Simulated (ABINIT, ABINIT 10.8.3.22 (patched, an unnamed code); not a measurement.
# BP (P6_3mc): G0W0 on several meshes in ABINIT

Wanted: mesh dependence and cost of G0W0 for BP (P6_3mc).

Method: LDA and many-body steps on it, plane waves, in ABINIT 10.8.3.22 (patched build).

### 1. Starting point

Symmetry: P6_3mc, No. 186, hexagonal system. The conventional cell has a = 3.188 Å, b = 3.188 Å, c = 5.290 Å, α = 90.00°, β = 90.00°, γ = 120.00°. B has 4 P at 1.96 to 1.98 Å nearest. P has 4 B at 1.96 to 1.98 Å nearest. Farther neighbours are not listed.

The cell and positions are those that the Materials Project relaxed with its own functionals (PBE, PBE+U or r2SCAN), kept fixed. This is not the form that BP usually takes at ambient conditions.

### 2. Empty states on the mesh, 3×3×2 mesh, 123 bands

This step: ABINIT 10.8.3.22 (patched build); DFT, LDA, plane waves, norm-conserving pseudopotentials.

The sums over transitions need many empty states on a uniform mesh; this step solves for them.

Contents of run.abi:

```
acell 3*1.0 Angstrom
rprim 
  3.188315636131 0.000000000018 0.000000000000
  -1.594157818081 2.761162336164 0.000000000000
  0.000000000000 0.000000000000 5.290073530000
ntypat 2
znucl 5 15
natom 4
typat 1 1 2 2
xred 
  0.666666666667 0.333333333333 0.500407340000
  0.333333333333 0.666666666667 0.000407340000
  0.666666666667 0.333333333333 0.874592660000
  0.333333333333 0.666666666667 0.374592660000
pp_dirpath "pseudos"
pseudos "B.upf, P.upf"
ecut 34
ngkpt 3 3 2
nshiftk 1
shiftk 0 0 0
kptopt 1
chksymbreak 0
iscf -2
irdden 1
istwfk *1
nband 123
nbdbuf 10
tolwfr 1e-09
nstep 60
prtvol 0
indata_prefix "in"
outdata_prefix "out"
tmpdata_prefix "tmp"
```

The run is started by

```console
> abinit run.abi > log
```

Numbers of over 12 decimals in the logs are rounded to 6 here.

The log of the run:

```text
.Version 10.8.3.22 of ABINIT. v10.8.2 released Aug 2026.

 Symmetries : space group P6_3 m c (#186); Bravais hP (primitive hexag.)
[... echo of the input left out ...]
== DATASET  1 ==================================================================
-   mpi_nproc: 1, omp_nthreads: -1 (-1 if OMP is not activated)

--- !DatasetInfo
iteration_state: {dtset: 1, }
dimensions: {natom: 4, nkpt: 6, mband: 123, nsppol: 1, nspinor: 1, nspden: 1, mpw: 2994, }
cutoff_energies: {ecut:  34.0, pawecutdg:  -1.0, }
[...]
3.23620    3.23620    3.24176    3.32329    3.32329    3.35372    3.35372    3.40668
   3.40668    3.42936    3.43548    3.44565    3.48049    3.48049    3.56261    3.57051
   3.57104    3.59598    3.60025
 prteigrs : prtvol=0 or 1, do not print more k-points.

== END DATASET(S) ==============================================================
================================================================================

 -outvars: echo values of variables after computation  --------
            nband         123
             nkpt           6
          spgroup         186
 [... the other variables as echoed above ...]

 Calculation completed.
```

Elapsed: 50 s, on 1 MPI rank of Intel Xeon 6975P-C (Granite Rapids), shared host; peak memory 0.1 GiB.

Numbers from this step:

```
gap                                                           : 0.9249 eV
k of the valence top                                          : 0, 0, 0
k of the conduction bottom                                    : 0.3333, 0.3333, 0
least direct gap                                              : 2.730 eV
k points computed                                             : 6
lowest point of the top converged band, above the valence top : 79.1215 eV
```

On this mesh the gap is 0.925 eV.

The density comes from a self-consistent run that is not shown.

### 3. Screening, 3×3×2 mesh, 51 bands, screening to 114.3 eV

The RPA dielectric matrix is built and inverted for each q.

This step: RPA screening on LDA, plane waves, norm-conserving pseudopotentials.

Changes to run.abi since step 2:

```diff
@@ -22,10 +22,11 @@
 chksymbreak 0
-iscf -2
-irdden 1
 istwfk *1
-nband 123
-nbdbuf 10
-tolwfr 1e-09
-nstep 60
-prtvol 0
+occopt 1
+irdwfk 1
+optdriver 3
+nband 51
+ecuteps 4.2
+inclvkb 2
+awtr 1
+symchi 1
 indata_prefix "in"
```

The run is started by

```console
> abinit run.abi > log
```

The log of the run:

```text
.Version 10.8.3.22 of ABINIT. v10.8.2 released Aug 2026.

 Symmetries : space group P6_3 m c (#186); Bravais hP (primitive hexag.)
[... echo of the input left out ...]
== DATASET  1 ==================================================================
-   mpi_nproc: 1, omp_nthreads: -1 (-1 if OMP is not activated)

--- !DatasetInfo
iteration_state: {dtset: 1, }
dimensions: {natom: 4, nkpt: 6, mband: 51, nsppol: 1, nspinor: 1, nspden: 1, mpw: 2994, }
cutoff_energies: {ecut:  34.0, pawecutdg:  -1.0, }
electrons: {nelect:   1.60000000E+01, charge:   0.00000000E+00, occopt:   1.00000000E+00, tsmear:   1.00000000E-02, }

 SCREENING: Calculation of the susceptibility and dielectric matrices

 Based on a program developped by R.W. Godby, V. Olevano, G. Onida, and L. Reining.
 Incorporated in ABINIT by V. Olevano, G.-M. Rignanese, and M. Torrent.
.Using double precision arithmetic ; gwpc =  8

[... cell and pseudopotentials left out ...]
--------------------------------------------------------------------------------

 ==== K-mesh for the wavefunctions ====
 Number of points in the irreducible wedge :     6
[... list of points left out ...]
 Together with 12 symmetry operations and time-reversal symmetry
 yields    18 points in the full Brillouin Zone.

 ==== Q-mesh for the screening function ====
 Number of points in the irreducible wedge :     6
[... list of points left out ...]
 Together with 12 symmetry operations and time-reversal symmetry
 yields    18 points in the full Brillouin Zone.

 setmesh: FFT mesh size selected  =    20x   20x   36
          total number of points  =        14400

 vcoul_init : cutoff-mode = AUXILIARY_FUNCTION
 q-points for optical limit:   1
     1)      0.000010    0.000020    0.000030

- screening: taking advantage of time-reversal symmetry
- Maximum band index for partially occupied states nbvw = 8
- Remaining bands to be divided among processors   nbcw = 43
- Number of bands treated by each node ~43

 Number of electrons calculated from density =   16.0000; Expected =   16.0000
 average of density, n =  0.050911
 r_s =    1.6738
 omega_plasma =   21.7651 [eV]

 calculating chi0 at frequencies [eV] :
  1    0.000000E+00    0.000000E+00
  2    0.000000E+00    2.176506E+01

--------------------------------------------------------------------------------
  q-point number  1        q = ( 0.000000, 0.000000, 0.000000) [r.l.u.]
--------------------------------------------------------------------------------
[... chi0 elements left out ...]
 For q-point:  0.000010 0.000020 0.000030
  dielectric constant =  12.9209
  dielectric constant without local fields =  14.2833

  Average fulfillment of the sum rule on Im[epsilon] for q-point    1 :     65.77  [%]
[... wings left out ...]
  q-point number  2        q = ( 0.333333, 0.000000, 0.000000) [r.l.u.]
--------------------------------------------------------------------------------
[... chi0 elements left out ...]
  Average fulfillment of the sum rule on Im[epsilon] for q-point    2 :     73.97  [%]

 [... 4 further q-points ...]
```

It took 7.6 s on 1 MPI rank; peak memory 0.15 GiB.

Numbers from this step:

* ε∞ with local fields, on this mesh, along the program's q direction: 12.92
* the same without local fields: 14.28
* plasma frequency: 21.77 eV
* plane waves in the screening matrix: 135

Local fields lower ε∞ by 10 %. On a Γ-centred mesh this coarse the value itself is usually too large, while a short band sum pulls it down.

### 4. 3×3×2

The self-energy is evaluated for the states that the input lists, and the levels follow from it, in one-shot runs by the linearised quasiparticle equation.

This step: G0W0 on LDA, plane waves, norm-conserving pseudopotentials.

Changes to run.abi since step 3:

```diff
@@ -25,8 +25,17 @@
 irdwfk 1
-optdriver 3
+optdriver 4
 nband 51
+gwcalctyp 0
+ecutsigx 34
+symsigma 1
+nkptgw 2
+kptgw 
+  0.0000000000 0.0000000000 0.0000000000
+  0.3333333333 0.3333333333 0.0000000000
+bdgw 
+  7 10
+  6 11
 ecuteps 4.2
-inclvkb 2
-awtr 1
-symchi 1
+irdscr 1
+ppmodel 1
 indata_prefix "in"
```

The run is started by

```console
> abinit run.abi > log
```

The log of the run:

```text
.Version 10.8.3.22 of ABINIT. v10.8.2 released Aug 2026.

 Symmetries : space group P6_3 m c (#186); Bravais hP (primitive hexag.)
[... echo of the input left out ...]
== DATASET  1 ==================================================================
-   mpi_nproc: 1, omp_nthreads: -1 (-1 if OMP is not activated)

--- !DatasetInfo
iteration_state: {dtset: 1, }
dimensions: {natom: 4, nkpt: 6, mband: 51, nsppol: 1, nspinor: 1, nspden: 1, mpw: 2994, }
cutoff_energies: {ecut:  34.0, pawecutdg:  -1.0, }
electrons: {nelect:   1.60000000E+01, charge:   0.00000000E+00, occopt:   1.00000000E+00, tsmear:   1.00000000E-02, }

 SIGMA: Calculation of the GW corrections

 Based on a program developped by R.W. Godby, V. Olevano, G. Onida, and L. Reining.
 Incorporated in ABINIT by V. Olevano, G.-M. Rignanese, and M. Torrent.
.Using double precision arithmetic ; gwpc =  8

[... cell and pseudopotentials left out ...]
--------------------------------------------------------------------------------

 ==== K-mesh for the wavefunctions ====
 Number of points in the irreducible wedge :     6
[... list of points left out ...]
 Together with 12 symmetry operations and time-reversal symmetry
 yields    18 points in the full Brillouin Zone.

 ==== Q-mesh for screening function ====
 Number of points in the irreducible wedge :     6
[... list of points left out ...]
 Together with 12 symmetry operations and time-reversal symmetry
 yields    18 points in the full Brillouin Zone.

 vcoul_init : cutoff-mode = AUXILIARY_FUNCTION
 q-points for optical limit:   1
     1)      0.000010    0.000020    0.000030
 setmesh: FFT mesh size selected  =    27x   27x   54
          total number of points  =        39366

 Number of electrons calculated from density =   16.0000; Expected =   16.0000
 average of density, n =  0.050911
 r_s =    1.6738
 omega_plasma =   21.7651 [eV]

 === KS Band Gaps ===
  >>>> For spin  1
   Minimum direct gap =   2.7295 [eV], located at k-point      :   0.0000  0.0000  0.0000
   Fundamental gap    =   0.9250 [eV], Top of valence bands at :   0.0000  0.0000  0.0000
                                       Bottom of conduction at :   0.3333  0.3333  0.0000
 SIGMA fundamental parameters:
 PLASMON POLE MODEL  1
 number of plane-waves for SigmaX                 2973
 number of plane-waves for SigmaC and W            135
 number of plane-waves for wavefunctions          2973
 number of bands                                    51
 number of independent spin polarizations            1
 number of spinorial components                      1
 number of k-points in IBZ                           6
 number of q-points in IBZ                           6
 number of symmetry operations                      12
 number of k-points in BZ                           18
 number of q-points in BZ                           18
 number of frequencies for dSigma/dE                 9
 frequency step for dSigma/dE [eV]                0.25
 number of omega for Sigma on real axis              0
 max omega for Sigma on real axis  [eV]           0.00
 zcut for avoiding poles [eV]                     0.10

 EPSILON^-1 parameters (SCR file):
 dimension of the eps^-1 matrix on file            135
 dimension of the eps^-1 matrix used               135
 number of plane-waves for wavefunctions          2973
 number of bands                                    51
 number of q-points in IBZ                           6
 number of frequencies                               2
 number of real frequencies                          1
 number of imag frequencies                          1

 matrix elements of self-energy operator (all in [eV])

 Perturbative Calculation

--- !SelfEnergy_ee
iteration_state: {dtset: 1, }
kpoint     : [   0.000,    0.000,    0.000, ]
spin       : 1
KS_gap     :    2.730
QP_gap     :    3.547
Delta_QP_KS:    0.817
data: !SigmaeeData |
     Band     E0 <VxcDFT>   SigX SigC(E0)      Z dSigC/dE  Sig(E)    E-E0       E
        7   7.603 -13.385 -15.355   1.987   0.797  -0.255 -13.371   0.014   7.617
        8   7.603 -13.385 -15.355   1.987   0.797  -0.255 -13.371   0.014   7.617
        9  10.332 -11.841  -6.800  -4.003   0.801  -0.249 -11.009   0.831  11.164
       10  10.332 -11.841  -6.800  -4.003   0.801  -0.249 -11.009   0.831  11.164

--- !SelfEnergy_ee
iteration_state: {dtset: 1, }
kpoint     : [   0.333,    0.333,    0.000, ]
spin       : 1
KS_gap     :    5.738
QP_gap     :    6.642
Delta_QP_KS:    0.903
data: !SigmaeeData |
     Band     E0 <VxcDFT>   SigX SigC(E0)      Z dSigC/dE  Sig(E)    E-E0       E
        6   2.580 -12.132 -15.354   3.015   0.774  -0.291 -12.293  -0.160   2.419
        7   2.580 -12.132 -15.354   3.015   0.774  -0.291 -12.293  -0.160   2.419
        8   2.790 -12.129 -15.324   2.949   0.778  -0.285 -12.321  -0.191   2.598
        9   8.528 -10.277  -5.701  -3.706   0.818  -0.222  -9.565   0.712   9.240
       10  14.875 -12.471  -5.829  -5.265   0.775  -0.290 -11.404   1.068  15.943
       11  14.875 -12.471  -5.829  -5.265   0.775  -0.290 -11.404   1.068  15.943

== END DATASET(S) ==============================================================
================================================================================

 -outvars: echo values of variables after computation  --------
           etotal      0.0000000000E+00
            nband          51
             nkpt           6
          spgroup         186
 [... the other variables as echoed above ...]

 Calculation completed.
```

It took 4.8 s on 1 MPI rank; peak memory 0.15 GiB.

This step gave:

| Item | Value |
| --- | --- |
| G0W0 gap on the points computed | 1.623 eV |
| starting gap on the mesh | 0.9249 eV |
| k of the valence top | 0, 0, 0 |
| k of the conduction bottom | 0.3333, 0.3333, 0 |
| Z at the valence top | 0.797 |
| Z at the conduction bottom | 0.818 |
| least direct G0W0 gap on the computed points | 3.547 eV |

The gap on the mesh goes from 0.92 eV to 1.62 eV, a correction of +0.70 eV.

### 5. Empty states on the mesh, 6×6×4 mesh, 55 bands

This step: DFT, LDA, plane waves, norm-conserving pseudopotentials.

Changes to run.abi since step 4:

```diff
@@ -17,3 +17,3 @@
 ecut 34
-ngkpt 3 3 2
+ngkpt 6 6 4
 nshiftk 1
@@ -22,20 +22,10 @@
 chksymbreak 0
+iscf -2
+irdden 1
 istwfk *1
-occopt 1
-irdwfk 1
-optdriver 4
-nband 51
-gwcalctyp 0
-ecutsigx 34
-symsigma 1
-nkptgw 2
-kptgw 
-  0.0000000000 0.0000000000 0.0000000000
-  0.3333333333 0.3333333333 0.0000000000
-bdgw 
-  7 10
-  6 11
-ecuteps 4.2
-irdscr 1
-ppmodel 1
+nband 55
+nbdbuf 4
+tolwfr 1e-09
+nstep 60
+prtvol 0
 indata_prefix "in"
```

The run is started by

```console
> abinit run.abi > log
```

The log of the run:

```text
.Version 10.8.3.22 of ABINIT. v10.8.2 released Aug 2026.

 Symmetries : space group P6_3 m c (#186); Bravais hP (primitive hexag.)
[... echo of the input left out ...]
== DATASET  1 ==================================================================
-   mpi_nproc: 1, omp_nthreads: -1 (-1 if OMP is not activated)

--- !DatasetInfo
iteration_state: {dtset: 1, }
dimensions: {natom: 4, nkpt: 21, mband: 55, nsppol: 1, nspinor: 1, nspden: 1, mpw: 2997, }
cutoff_energies: {ecut:  34.0, pawecutdg:  -1.0, }
[...]
1.27100    1.28849    1.29975    1.43748    1.47428    1.49343    1.49343    1.51991
   1.53774    1.53774    1.65910    1.65910    1.72045    1.72045    1.83988    1.83988
   1.87549    1.87637    1.97467    1.99807    1.99807    2.07131    2.07202
 prteigrs : prtvol=0 or 1, do not print more k-points.

== END DATASET(S) ==============================================================
================================================================================

 -outvars: echo values of variables after computation  --------
            nband          55
             nkpt          21
          spgroup         186
 [... the other variables as echoed above ...]

 Calculation completed.
```

It took 50 s on 1 MPI rank; peak memory 0.11 GiB.

Numbers from this step:

- gap: 0.9249 eV
- k of the valence top: 0, 0, 0
- k of the conduction bottom: 0.3333, 0.3333, 0
- least direct gap: 2.730 eV
- k points computed: 21
- lowest point of the top converged band, above the valence top: 40.26 eV

On this mesh the gap is 0.925 eV.

[end of part 1 of 2]

[Paths, hosts, dates, memory and timing lines, banners, echoed tables and standing remarks are left out of the program output.]

[Logs are printed without paths, hosts, clocks, repeated set-up lines and the standing remarks that a program may print on its own settings, such as how far it seeks lower states.]

[Runs of the session that timed out or met a known fault of the program may be left out.]

[Hosts, paths, dates, database ids (printed as entryN), source tags and the programs' standing remarks are cut or masked in the printed files.]

[G0W0 gaps are taken among the corrected bands and points alone; a level outside them can change the order at an edge.]

[Where the unnamed code stands beside ABINIT at settings called matched, ABINIT's density can come from a denser mesh and the files from another edition; pairs whose starting gaps differed by over 0.03 eV were left out, so agreement reads better than it is.]
